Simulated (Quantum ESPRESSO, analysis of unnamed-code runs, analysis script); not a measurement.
Records of electronic-structure calculations.

## V_O in Li2O (Fm-3m): levels at two cutoffs (Quantum ESPRESSO)

The cell holds 80 atoms: 54 Li and 26 O. Its edges and angles: a = 9.617 Å, b = 9.617 Å, c = 9.617 Å, α = 60.0°, β = 60.0°, γ = 60.0°. It derives from Li2O (space group Fm-3m). Nearest the centre at fractional (0.667, 0.333, 0.667): Li40 at 2.26 Å, Li62 at 2.26 Å, Li34 at 2.26 Å, Li68 at 2.26 Å, Li44 at 2.27 Å, Li31 at 2.27 Å, Li58 at 2.28 Å, Li71 at 2.28 Å. The cell carries charge +2.

| Property | Result |
| --- | --- |
| method | Quantum ESPRESSO plane-wave DFT, PBEsol, GBRV 1.5 PBEsol potentials; relaxation of all atoms of a defect supercell at fixed charge in a uniform background (and 2 further levels or steps) |
| program | Quantum ESPRESSO 7.5 and analysis script |
| settings of one run | k points one point (1/4, 1/4, 1/4), cutoff 367.354 eV, 162 bands, potential files Li: li_pbesol_v1.4.uspp.F.UPF, O: o_pbesol_v1.2.uspp.F.UPF, valence Li: 3.0, O: 6.0 e, potential kinds Li: us, O: us, strain -0.0105 linear, eps taken at zero strain, pp set GBRV 1.5 PBEsol, ecut scale 0.6, cell from relaxed with Quantum ESPRESSO at this level in an earlier run |
| cost | 6 runs, 25 min in all on 4 MPI ranks of Arm Neoverse V2, shared host (the runs of this entry) |
| notes | The cell carries charge +2 in a uniform background. What this leaves open: one k-point off the zone centre stands for the whole zone; PBEsol makes the gap too small and tends to spread out bound carriers. |
| difference in the gap | 0.045 eV |
| largest difference in a level | 0.053 eV |
| largest difference in a formation energy | 0.118 eV |

The corrected levels differ by at most 0.053 eV, at (+1/0), the gaps by 0.045 eV and the formation energies by 0.118 eV. The cutoff of 27 Ry gives (+2/+1) at 1.11 and (+1/0) at 2.47 eV above the valence top, in a gap of 4.90 eV (charges 0 to +2 were run).

[Hosts, paths, dates, database ids (printed as entryN), source tags and the programs' standing remarks are cut or masked in the printed files.]
